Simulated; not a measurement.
# Collinear magnetic orders of EuAsPt

Does EuAsPt prefer parallel or opposed moments?

Main program and level: unnamed code; PBE with U = 6 eV on Eu f; plane-wave spin-polarised DFT, collinear, PAW, self-consistent single point; PAW set soft_1.

**What experiment says.**

“Complex magnetic phase diagram in noncentrosymmetric EuPtAs” (2021, arxiv:2111.03879) reports for EuPtAs, tetragonal LaPtSi-type, by isothermal magnetisation (Pb-flux-grown single crystal, field-polarised state, 2 K): moment (saturated moment per Eu, field along c above 8.2 T) 7 μB [Field-polarised saturation moment along c, not the zero-field ordered moment of the …].

### 1. Set-up

It takes space group I4_1md (No. 109, tetragonal). The conventional cell has a = 4.232 Å, b = 4.232 Å, c = 14.946 Å, α = 90.00°, β = 90.00°, γ = 90.00°. Nearest to Eu lie 6 As at 3.23 to 3.28 Å and 6 Pt at 3.24 to 3.27 Å. As has 3 Pt at 2.46 to 2.47 Å and 6 Eu at 3.23 to 3.28 Å nearest. Nearest to Pt lie 3 As at 2.46 to 2.47 Å and 6 Eu at 3.24 to 3.27 Å. Farther neighbours are not listed.

### 2. Start 1: ferro ++

The density is converged from the given moments; the state reached depends on that start.

All moments start parallel, the simplest order.

input.yaml reads:

```yaml
crystal:
  lattice:
    - [-2.1158131556, 2.1158131556, 7.4732050028]
    - [2.1158131556, -2.1158131556, 7.4732050028]
    - [2.1158131556, 2.1158131556, -7.4732050028]
  atoms:
    - { symbol: Eu, position: [0.74953758, 0.74953758, 0.0], spin: 7.0 }
    - { symbol: Eu, position: [0.49953758, 0.99953758, 0.5], spin: 7.0 }
    - { symbol: As, position: [0.33150603, 0.33150603, 0.0] }
    - { symbol: As, position: [0.08150603, 0.58150603, 0.5] }
    - { symbol: Pt, position: [0.91603045, 0.41603045, 0.5] }
    - { symbol: Pt, position: [0.16603045, 0.16603045, 0.0] }
magnetization:
  spin_polarized: true
kpoints:
  mp_grid: { grid: [10, 10, 10] }
hamiltonian:
  xc: pbe
  hubbard:
    sites: [{ species: Eu, l: f, u_eff: 6.0 }]
    projectors: ortho-atomic
  pseudopotentials: { kind: paw, paw: { folder: soft_1 } }
scf:
  occupations: { method: fermi_dirac, width: 0.05 }
  lower_state_search: "off"
checkpoint:
  write: ground.run
  compress: false
  write_wavefunctions: false
  write_every: 100000
output:
  write_density: true
  write_potential: true
  elf: true
  volumetric_format: npy
```

The run is started by

```
$ dft run input.yaml --threads 8 --pin off --max-ram 15360MiB --backend cpu --events-out ev --progress --plain --runs-dir out
```

Numbers of over 12 decimals in the logs are rounded to 6 here.

Log:

```text
basis.fft_grid_basis auto: the FFT boxes are laid along the combinations [[1, -1, 0], [0, 1, 0], [1, 0, 1]] of the cell's own vectors, 5.984, 8.050 and 4.232 Å long. The dense box has 45×54×30 points. Along the cell's own vectors, as sized, it would have 54×54×54, 2.16 times as many. Of the 8 symmetry operations that the crystal satisfies within crystal.symmetry.tolerance (time reversal apart; of a slab, those that k [...]
Engine: dft, x86_64-unknown-linux-gnu
Pseudopotentials: kind: paw
Pseudopotential: Eu, paw, valence charge 17, recommended cutoff 420 eV (normal), soft_1/Eu.paw
Pseudopotential: As, paw, valence charge 15, recommended cutoff 420 eV (normal), soft_1/As.paw
Pseudopotential: Pt, paw, valence charge 18, recommended cutoff 420 eV (normal), soft_1/Pt.paw
Functional definition: PBE
  parameter kappa = 0.804
  parameter beta = 0.066725
  exchange = pbe_x(kappa = kappa, mu = beta*pi^2/3)
  correlation = pbe_c(beta = beta)
Crystal: 6 atoms, lattice volume = 133.820 Å³
Basis set: ecut = 420 eV, 2585 PW (Γ), FFT grids on a1−a2, a2, a1+a3
Bands: 69, of which v1, the nominal top of the filled ones, is band 50 counted from 1 (49 counted from 0)
Symmetry: 8 space group operations
Space group: I41md (ITA 109), of the structure as read, at distance tolerance 5.1e-5 Å
Magnetic group: BNS 109.239 (UNI 899), of the structure as read, at distance tolerance 5.1e-5 Å
k-points: 102 of 1000 (time reversal used)
Non-local potential: Eu, projectors of the file, l = 0: 3, l = 1: 2, l = 2: 2, l = 3: 3
Non-local potential: As, projectors of the file, l = 0: 2, l = 1: 2, l = 2: 3, l = 3: 1
Non-local potential: Pt, projectors of the file, l = 0: 3, l = 1: 2, l = 2: 2, l = 3: 1
PAW form: soft (Blöchl's): semilocal exchange-correlation on the pseudo side does not see the compensation charge
PAW one-centre angular grid: Eu, 590 points (default); XC on 64 Gauss nodes
PAW one-centre angular grid: As, 590 points (default); XC on 64 Gauss nodes
PAW one-centre angular grid: Pt, 590 points (default); XC on 64 Gauss nodes
Initial density: superposition of atomic densities (chi_scale 0.1, normalization cell)
Starting moments: Σ|m| = 14 μB on 2 of 6 sites
Initial wavefunctions: pseudopotential atomic-orbital guess
Functional: x = pbe(κ = 0.804, μ = 0.219515), c = pbe(β = 0.066725)
SCF iter   1: F=—  HF=-52298.622223 eV  |F-HF|=—  |Δ(HF+E_count)|=         —  Δρ=2.28e-1 (↑2.28e-1 ↓1.68e-1)  dr2=1.35e1  dr2_m=4.69e1  M=14.693 μB ∫|m|=15.120 μB  β_m=1.00  ethr=3.10e-3  ⟨swp⟩=5.6  Hψ=47488  notcnv=0
preconditioner: auto → Kerker (q_TF=auto, 2.599 Å⁻¹)  [metal: Δε(μ)=0.009 eV  Ē_g=10.993 eV  σ=0.050 eV  W_gap=0.04  n_scr=42 (ndim 8)  ℏωp=24.9 eV  f_vac=0.000  D(μ)=3.64/eV (n_scr^D=24)]
spin=Collinear: Kerker preconditioning applied to the charge; magnetization (m = ρ↑ − ρ↓) channel mixes plain (no charge-response kernel on spin).
SCF iter   2: F=—  HF=-52285.664773 eV  |F-HF|=—  |Δ(HF+E_count)|=    1.30e1  Δρ=4.32e-2 (↑4.32e-2 ↓2.02e-2)  dr2=2.51e0  dr2_m=8.78e-1  M=14.168 μB ∫|m|=14.600 μB  β_m=1.00  ethr=3.10e-3  ⟨swp⟩=3.5  Hψ=33766  notcnv=0  defer=1361
SCF iter   3: F=—  HF=-52290.198252 eV  |F-HF|=—  |Δ(HF+E_count)|=    4.53e0  Δρ=1.27e-2 (↑1.27e-2 ↓6.23e-3)  dr2=4.15e-1  dr2_m=2.65e-2  M=14.057 μB ∫|m|=14.388 μB  β_m=1.00  ethr=2.51e-3  ⟨swp⟩=3.7  Hψ=34252  notcnv=0  defer=1473
SCF iter   4: F=—  HF=-52295.238444 eV  |F-HF|=—  |Δ(HF+E_count)|=    5.04e0  Δρ=4.78e-3 (↑4.58e-3 ↓4.78e-3)  dr2=1.30e-1  dr2_m=7.69e-3  M=14.007 μB ∫|m|=14.297 μB  β_m=1.00  ethr=4.15e-4  ⟨swp⟩=4.2  Hψ=28273  notcnv=0  defer=1485
SCF iter   5: F=—  HF=-52298.702833 eV  |F-HF|=—  |Δ(HF+E_count)|=    3.46e0  Δρ=2.77e-3 (↑2.77e-3 ↓2.69e-3)  dr2=1.34e-2  dr2_m=4.89e-3  M=13.995 μB ∫|m|=14.279 μB  β_m=0.30  ethr=1.30e-4  ⟨swp⟩=3.2  Hψ=29203  notcnv=0  defer=1521
Mixer restart at iter 5: flushing history
spin-set hold released at iteration 5 (site moments contracting): the magnetisation degrees of freedom join the quasi-Newton model from the next iteration; the mixer history was flushed
SCF iter   6: F=—  HF=-52299.829246 eV  |F-HF|=—  |Δ(HF+E_count)|=    1.13e0  Δρ=3.16e-3 (↑3.16e-3 ↓2.96e-3)  dr2=8.76e-3  dr2_m=8.87e-3  M=13.987 μB ∫|m|=14.267 μB  β_m=0.62  ethr=1.34e-5  ⟨swp⟩=2.7  Hψ=27198  notcnv=0  defer=1518
SCF iter   7: F=—  HF=-52301.191737 eV  |F-HF|=—  |Δ(HF+E_count)|=    1.36e0  Δρ=2.16e-3 (↑2.16e-3 ↓1.34e-3)  dr2=2.93e-3  dr2_m=3.47e-3  M=13.974 μB ∫|m|=14.249 μB  β_m=0.81  ethr=8.76e-6  ⟨swp⟩=3.6  Hψ=34366  notcnv=0  defer=1515
SCF iter   8: F=—  HF=-52301.196271 eV  |F-HF|=—  |Δ(HF+E_count)|=   4.53e-3  Δρ=2.60e-4 (↑2.13e-4 ↓2.60e-4)  dr2=4.06e-4  dr2_m=1.38e-5  M=13.979 μB ∫|m|=14.256 μB  β_m=0.86  ethr=2.93e-6  ⟨swp⟩=2.1  Hψ=22649  notcnv=0  defer=1507
SCF iter   9: F=—  HF=-52301.196439 eV  |F-HF|=—  |Δ(HF+E_count)|=   1.68e-4  Δρ=6.37e-4 (↑6.37e-4 ↓1.29e-4)  dr2=7.34e-4  dr2_m=1.10e-4  M=13.975 μB ∫|m|=14.253 μB  β_m=0.66  ethr=4.06e-7  ⟨swp⟩=2.3  Hψ=23000  notcnv=0  defer=1507
SCF iter  10: F=—  HF=-52301.196190 eV  |F-HF|=—  |Δ(HF+E_count)|=   2.49e-4  Δρ=1.76e-4 (↑1.76e-4 ↓8.37e-5)  dr2=1.21e-4  dr2_m=7.76e-6  M=13.978 μB ∫|m|=14.256 μB  β_m=0.83  ethr=4.06e-7  ⟨swp⟩=2.0  Hψ=21592  notcnv=0  defer=1507
SCF iter  11: F=—  HF=-52301.196170 eV  |F-HF|=—  |Δ(HF+E_count)|=   2.00e-5  Δρ=8.68e-5 (↑8.68e-5 ↓4.21e-5)  dr2=2.58e-5  dr2_m=2.00e-6  M=13.979 μB ∫|m|=14.257 μB  β_m=0.79  ethr=1.21e-7  ⟨swp⟩=2.1  Hψ=21207  notcnv=0  defer=1507
SCF iter  12: F=—  HF=-52301.196106 eV  |F-HF|=—  |Δ(HF+E_count)|=   6.38e-5  Δρ=2.59e-5 (↑2.59e-5 ↓1.79e-5)  dr2=2.98e-6  dr2_m=2.46e-7  M=13.980 μB ∫|m|=14.258 μB  β_m=0.76  ethr=2.58e-8  ⟨swp⟩=2.1  Hψ=21971  notcnv=0  defer=1507
SCF iter  13: F=—  HF=-52301.196106 eV  |F-HF|=—  |Δ(HF+E_count)|=   2.10e-7  Δρ=8.63e-6 (↑6.66e-6 ↓8.63e-6)  dr2=4.15e-7  dr2_m=8.30e-9  M=13.980 μB ∫|m|=14.258 μB  β_m=0.88  ethr=2.98e-9  ⟨swp⟩=2.0  Hψ=21358  notcnv=0  defer=1507
SCF iter  14: F=-52301.196106 eV  HF=-52301.196106 eV  |F-HF|=3.00e-9  |Δ(HF+E_count)|=   1.07e-7  Δρ=1.78e-6 (↑1.69e-6 ↓1.78e-6)  dr2=2.53e-8  dr2_m=8.71e-10  M=13.980 μB ∫|m|=14.258 μB  ethr=1.00e-10  ⟨swp⟩=12.5  Hψ=62570  notcnv=0
SCF 1 converged in 14 iterations: F = -52301.196106 eV  dr2 = 2.53e-8
  greatest PAW one-centre occupation: 1.001 electrons in one spin orbital (limit 2), on the Eu atom at site 0 (counted from 0), in its partial waves of l = 0
SCF converged after 14 iterations
Magnetization: 13.9796 μB (56.9898 up, 43.0102 down)
Absolute magnetization: 14.2559 μB (∫|ρ↑−ρ↓|, with the PAW one-centre terms)
Spin contamination: 0.0891 ħ² per cell (⟨S²⟩ above its minimum at these occupations)
Per-site moments (μB) at R_I (Å): [(6.897361, 1.333740), (6.897361, 1.333740), (-0.026918, 1.016516), (-0.026918, 1.016516), (-0.032597, 1.016516), (-0.032597, 1.016516)]
Free energy (F): -52301.196106 eV
Harris-Foulkes:  -52301.196106 eV  (|F-HF|=3.00e-9)
Internal energy: -52301.177368 eV  (E = F + TS)
E sigma→0 (E₀):  -52301.186737 eV
Entropy (-TS):   -0.018738 eV (-3.123 meV/atom)
Fermi energy:    13.933210 eV
--- Per-component energies (eV) ---
  E_band       = -863.347211
  E_kinetic    = 1982.929379
  E_local      = -11719.279415  (includes V_loc(G=0)·N_el)
  E_nonlocal   = 983.259239
  E_hartree    = 5268.502921
  E_xc         = -901.951890
  E_vxc        = -1037.006751  (∫ρ·V_xc dr)
  E_hubbard    = 0.465622  (on-site DFT+U / exact-exchange correction)
  E_vhub       = -40.757960  (the Hubbard potential's part of the band-sum identity)
  E_paw        = -35935.297656  (= ΣΔE_a)
  E_vpaw       = -1569.505573  (= ΣTr[D̂ρ^β])
  E_aug_tail   = 0.002200  (compensation charges beyond the density's cutoff)
  E_ewald      = -11979.807769
  E_smearing   = -0.018738  (= −TS)
  E_closure    = 0.000000  (closes the sum)
  Σ components = -52301.196106   (vs F -52301.196106, Δ=0.00e0)
--- Band table (eV; the first three rows and the last of 204) ---
  k-point 0 ↑: bands = [... 46 lower, 12.5460, 12.5611, 12.6006, 12.6355, 12.6673, 12.6673, 12.7587, 13.4279, ... 15 higher]
  k-point 1 ↑: bands = [... 46 lower, 12.5382, 12.5555, 12.5850, 12.6234, 12.6558, 12.6752, 12.7340, 13.1457, ... 15 higher]
  k-point 2 ↑: bands = [... 46 lower, 12.5269, 12.5528, 12.5769, 12.5946, 12.6069, 12.6571, 12.6647, 12.8813, ... 15 higher]
  k-point 101 ↓: bands = [... 46 lower, 17.2635, 17.2635, 18.6729, 18.6729, 19.3965, 19.3965, 19.6647, 19.6647, ... 15 higher]
Occupation matrices written to <dir>
```

Run time: 51 s. Hardware: 8 threads of Intel Xeon at 2.70GHz, shared host; peak memory 1.9 GiB.

Site moment by atom:

| atom | site moment (μB) |
| --- | --- |
| Eu1 | 6.90 |
| Eu2 | 6.90 |
| As3 | -0.03 |
| As4 | -0.03 |
| Pt5 | -0.03 |
| Pt6 | -0.03 |

The run ends ferromagnetic, with moments up to 6.90 μB.

Spin density in the ac plane of the conventional cell at fractional y = 0.000, with atoms of Eu and As and Pt within 0.2 Å of it.

Ten even steps from '0' (0 e/Å³) to '9' (11 e/Å³), each cell a mean:
```
00000000000000
00000000000000
00000000000000
00000000000000
00000000000000
00000000000000
00000000000000
00000000000000
00000000000000
00000000000000
00000000000000
94000000000027
63000000000014
00000000000000
00000000000000
00000000000000
00000000000000
00000279400000
00000146300000
00000000000000
00000000000000
00000000000000
00000000000000
00000000000000
```
Columns run along a (4.2 Å), rows up along c (14.9 Å), edges of the conventional cell, whose origin can differ from the input's. Atoms in or near the plane, at fractional coordinates: Eu at (0.00, 0.50), Eu at (0.50, 0.25), As at (0.00, 0.08), As at (0.50, 0.83), Pt at (0.50, 0.67), Pt at (0.00, 0.92).

Valence density in the ac plane of the conventional cell at fractional y = 0.000, with atoms of Eu and As and Pt within 0.2 Å of it. It is the smooth field of the valence electrons, not physical close to the nuclei.

Ten steps, logarithmic in the rise over the least value, from '_' (0 e/Å³) to '@' (24 e/Å³), each cell a mean:
```
++==::..____________..::--==
%%##++--....______..::==**##
####++--::::::--::::::==**##
----::::::++@@@@##==::::::--
____....::++%%@@##--::..____
________..::::::::....______
______..::--==++==::..______
______::==**##%%##++--..____
______..==**######++::..____
________..::------::..______
==--::..______________..--==
%%##++::..__________..==**%%
##**==::____________..--++##
--::..________________..::--
____________________________
____________________________
________..--====--::..______
______..==**%%%%##++::..____
______..--++####**==::______
________..::----::..________
--::....______________..::::
@@##==::..__________..::++@@
@@##--::..__________..::++%%
::::....______________..::::
```
Columns run along a (4.2 Å), rows up along c (14.9 Å), edges of the conventional cell, whose origin can differ from the input's. Atoms in or near the plane, at fractional coordinates: Eu at (0.00, 0.50), Eu at (0.50, 0.25), As at (0.00, 0.08), As at (0.50, 0.83), Pt at (0.50, 0.67), Pt at (0.00, 0.92).

ELF in the ac plane of the conventional cell at fractional y = 0.000, with atoms of Eu and As and Pt within 0.2 Å of it. It is the smooth field of the valence electrons, not physical close to the nuclei.

Values, 24 rows by 14 columns, each cell a mean:
```
0.42 0.38 0.33 0.32 0.31 0.23 0.13 0.10 0.17 0.27 0.32 0.32 0.35 0.40
0.59 0.55 0.47 0.33 0.32 0.35 0.33 0.33 0.34 0.34 0.31 0.39 0.52 0.57
0.57 0.53 0.43 0.35 0.45 0.54 0.53 0.52 0.54 0.52 0.39 0.37 0.49 0.55
0.38 0.35 0.36 0.49 0.58 0.45 0.21 0.16 0.30 0.54 0.56 0.42 0.34 0.36
0.28 0.29 0.36 0.49 0.55 0.46 0.28 0.24 0.36 0.53 0.54 0.44 0.32 0.28
0.09 0.12 0.19 0.32 0.43 0.49 0.51 0.51 0.51 0.47 0.38 0.26 0.15 0.10
0.07 0.13 0.24 0.31 0.34 0.38 0.41 0.42 0.40 0.36 0.32 0.28 0.19 0.10
0.12 0.21 0.32 0.37 0.45 0.53 0.57 0.59 0.55 0.50 0.40 0.35 0.28 0.16
0.10 0.18 0.29 0.35 0.43 0.52 0.56 0.57 0.54 0.48 0.39 0.33 0.25 0.14
0.12 0.12 0.15 0.23 0.31 0.36 0.38 0.38 0.37 0.34 0.28 0.19 0.13 0.12
0.61 0.55 0.41 0.21 0.14 0.20 0.26 0.27 0.24 0.16 0.14 0.29 0.49 0.59
0.30 0.59 0.71 0.50 0.16 0.05 0.07 0.09 0.06 0.07 0.31 0.63 0.70 0.44
0.47 0.65 0.69 0.47 0.15 0.05 0.06 0.07 0.05 0.07 0.28 0.60 0.71 0.55
0.50 0.44 0.30 0.14 0.06 0.08 0.11 0.11 0.09 0.07 0.09 0.21 0.37 0.48
0.08 0.07 0.06 0.06 0.07 0.09 0.10 0.10 0.10 0.08 0.07 0.06 0.07 0.08
0.14 0.12 0.09 0.06 0.06 0.08 0.11 0.12 0.10 0.07 0.06 0.07 0.11 0.13
0.11 0.09 0.06 0.11 0.31 0.50 0.59 0.61 0.56 0.42 0.21 0.07 0.07 0.10
0.06 0.05 0.07 0.32 0.65 0.70 0.43 0.30 0.59 0.72 0.53 0.17 0.05 0.05
0.10 0.07 0.07 0.26 0.57 0.69 0.55 0.46 0.64 0.67 0.43 0.13 0.06 0.09
0.32 0.29 0.20 0.13 0.19 0.35 0.47 0.50 0.42 0.27 0.14 0.15 0.24 0.31
0.51 0.54 0.55 0.48 0.32 0.16 0.09 0.08 0.12 0.23 0.40 0.53 0.55 0.53
0.16 0.31 0.57 0.69 0.66 0.45 0.21 0.15 0.30 0.57 0.69 0.65 0.46 0.21
0.24 0.38 0.60 0.69 0.65 0.42 0.18 0.13 0.27 0.54 0.69 0.67 0.51 0.29
0.52 0.53 0.56 0.54 0.43 0.24 0.10 0.07 0.15 0.34 0.50 0.56 0.55 0.52
```
Columns run along a (4.2 Å), rows up along c (14.9 Å), edges of the conventional cell, whose origin can differ from the input's. Atoms in or near the plane, at fractional coordinates: Eu at (0.00, 0.50), Eu at (0.50, 0.25), As at (0.00, 0.08), As at (0.50, 0.83), Pt at (0.50, 0.67), Pt at (0.00, 0.92).

### 3. Run 2 (antiferro +−)

Opposed moments come next; the k mesh has the same density, so that energies compare.

Edit input.yaml of step 2 so:

```diff
@@ -7,3 +7,3 @@
     - { symbol: Eu, position: [0.74953758, 0.74953758, 0.0], spin: 7.0 }
-    - { symbol: Eu, position: [0.49953758, 0.99953758, 0.5], spin: 7.0 }
+    - { symbol: Eu, position: [0.49953758, 0.99953758, 0.5], spin: -7.0 }
     - { symbol: As, position: [0.33150603, 0.33150603, 0.0] }
@@ -30,6 +30 @@
   write_every: 100000
-output:
-  write_density: true
-  write_potential: true
-  elf: true
-  volumetric_format: npy
```

Log:

```text
[...]
Crystal: 6 atoms, lattice volume = 133.820 Å³
Basis set: ecut = 420 eV, 2585 PW (Γ), FFT grids on a1+a3, a2+a3, a3
Bands: 69, of which v1, the nominal top of the filled ones, is band 50 counted from 1 (49 counted from 0)
Symmetry: 4 space group operations
[...]
k-points: 171 of 1000 (time reversal used)
[...]
Starting moments: Σ|m| = 14 μB on 2 of 6 sites
Starting magnetic order: altermagnet, d-wave, planar spin-momentum locking; spin-degenerate planes through Γ normal to [1 -1 0], [1 1 2] of the run's lattice
[...]
SCF iter   1: F=—  HF=-52298.710041 eV  |F-HF|=—  |Δ(HF+E_count)|=         —  Δρ=2.01e-1 (↑2.01e-1 ↓2.01e-1)  dr2=1.33e1  dr2_m=4.69e1  M=0.000 μB ∫|m|=14.995 μB  β_m=1.00  ethr=3.10e-3  ⟨swp⟩=5.4  Hψ=82520  notcnv=0  defer=91
[...]
SCF iter  16: F=-52301.196712 eV  HF=-52301.196712 eV  |F-HF|=5.22e-9  |Δ(HF+E_count)|=   4.78e-9  Δρ=1.23e-6 (↑1.01e-6 ↓1.23e-6)  dr2=9.62e-9  dr2_m=2.95e-10  M=-0.000 μB ∫|m|=14.207 μB  ethr=3.60e-11  ⟨swp⟩=2.0  Hψ=64544  notcnv=0
SCF 1 converged in 16 iterations: F = -52301.196712 eV  dr2 = 9.62e-9
[...]
SCF converged after 16 iterations
an eigenvalue changed by more than its tolerance at an iteration that met the thresholds in force, so the SCF went on 1 time: the last check found none over its tolerance
Magnetization: -0.0000 μB (50.0000 up, 50.0000 down)
Absolute magnetization: 14.2104 μB (∫|ρ↑−ρ↓|, with the PAW one-centre terms)
[...]
Per-site moments (μB) at R_I (Å): [(6.900082, 1.333740), (-6.900084, 1.333740), (-0.00745323, 1.016516), (0.00745328, 1.016516), (0.00980641, 1.016516), (-0.00980623, 1.016516)]
Free energy (F): -52301.196712 eV
[...]
Internal energy: -52301.178265 eV  (E = F + TS)
E sigma→0 (E₀):  -52301.187488 eV
Entropy (-TS):   -0.018446 eV (-3.074 meV/atom)
Fermi energy:    13.934051 eV
[...]
Occupation matrices written to <dir>
```

Elapsed: 90 s, on 8 threads; peak memory 2.8 GiB.

Site moment by atom:

| atom | site moment (μB) |
| --- | --- |
| Eu1 | 6.90 |
| Eu2 | -6.90 |
| As3 | -0.01 |
| As4 | 0.01 |
| Pt5 | 0.01 |
| Pt6 | -0.01 |

The run ends antiferromagnetic, with moments up to 6.90 μB, 0.101 meV an atom below the first run in free energy.

### 4. Start 3: antiferro q=(1/2,1/2,1/2) +−+−

Wavevectors q are in fractions of the reciprocal vectors of the first cell as typed.

The cell is doubled to 12 atoms to hold this order.

input.yaml, the sections that differ from step 3:

```yaml
crystal:
  lattice:
    - [-4.2316263112, 4.2316263112, 14.9464100056]
    - [0.0, 0.0, 14.9464100056]
    - [0.0, 4.2316263112, 0.0]
  atoms:
    - { symbol: Eu, position: [0.0, 0.74953758, 0.0], spin: 7.0 }
    - { symbol: Eu, position: [0.5, 0.74953758, 0.0], spin: -7.0 }
    - { symbol: Eu, position: [0.5, 0.99953758, 0.5], spin: 7.0 }
    - { symbol: Eu, position: [0.0, 0.99953758, 0.5], spin: -7.0 }
    - { symbol: As, position: [0.0, 0.33150603, 0.0] }
    - { symbol: As, position: [0.5, 0.33150603, 0.0] }
    - { symbol: As, position: [0.5, 0.58150603, 0.5] }
    - { symbol: As, position: [0.0, 0.58150603, 0.5] }
    - { symbol: Pt, position: [0.0, 0.41603045, 0.5] }
    - { symbol: Pt, position: [0.5, 0.41603045, 0.5] }
    - { symbol: Pt, position: [0.0, 0.16603045, 0.0] }
    - { symbol: Pt, position: [0.5, 0.16603045, 0.0] }
kpoints:
  mp_grid: { grid: [5, 10, 10] }
# magnetization, hamiltonian, scf, checkpoint: as in step 3
```

Log:

```text
[...]
Crystal: 12 atoms, lattice volume = 267.640 Å³
Basis set: ecut = 420 eV, 5161 PW (Γ), FFT grids on a1−a2−a3, a2, a3
Bands: 137, of which v1, the nominal top of the filled ones, is band 100 counted from 1 (99 counted from 0)
Symmetry: 4 space group operations
[...]
k-points: 108 of 500 (time reversal used)
[...]
Free energy (F): -104602.392715 eV
[...]
Internal energy: -104602.355362 eV  (E = F + TS)
E sigma→0 (E₀):  -104602.374038 eV
Entropy (-TS):   -0.037353 eV (-3.113 meV/atom)
Fermi energy:    13.934378 eV
[...]
Occupation matrices written to <dir>
[key lines of the parts left out:]
SCF converged after 15 iterations
Magnetization: 0.0000 μB (100.0000 up, 100.0000 down)
```

Elapsed: 2 min, on 8 threads; peak memory 5.9 GiB.

Site moment by atom:

| atom | site moment (μB) |
| --- | --- |
| Eu1 | 6.90 |
| Eu2 | -6.90 |
| Eu3 | 6.90 |
| Eu4 | -6.90 |
| As5 | 0.01 |
| As6 | -0.01 |
| As7 | 0.03 |
| As8 | -0.03 |
| Pt9 | -0.01 |
| Pt10 | 0.01 |
| Pt11 | 0.04 |
| Pt12 | -0.04 |

The run ends antiferromagnetic, with moments up to 6.90 μB.

(Part 1 of 2 ends here.)

[Logs and program files are shortened in this print: banners, set-up blocks, solver, clock and traceback lines can be left out without a mark of their own.]

[Logs are printed without paths, hosts, clocks, repeated set-up lines and the standing remarks that a program may print on its own settings, such as how far it seeks lower states.]

[Hosts, paths, dates, database ids (printed as entryN), source tags and the programs' standing remarks are cut or masked in the printed files.]

[Where a cell is said to come from a database of computed structures, the database is the Materials Project.]
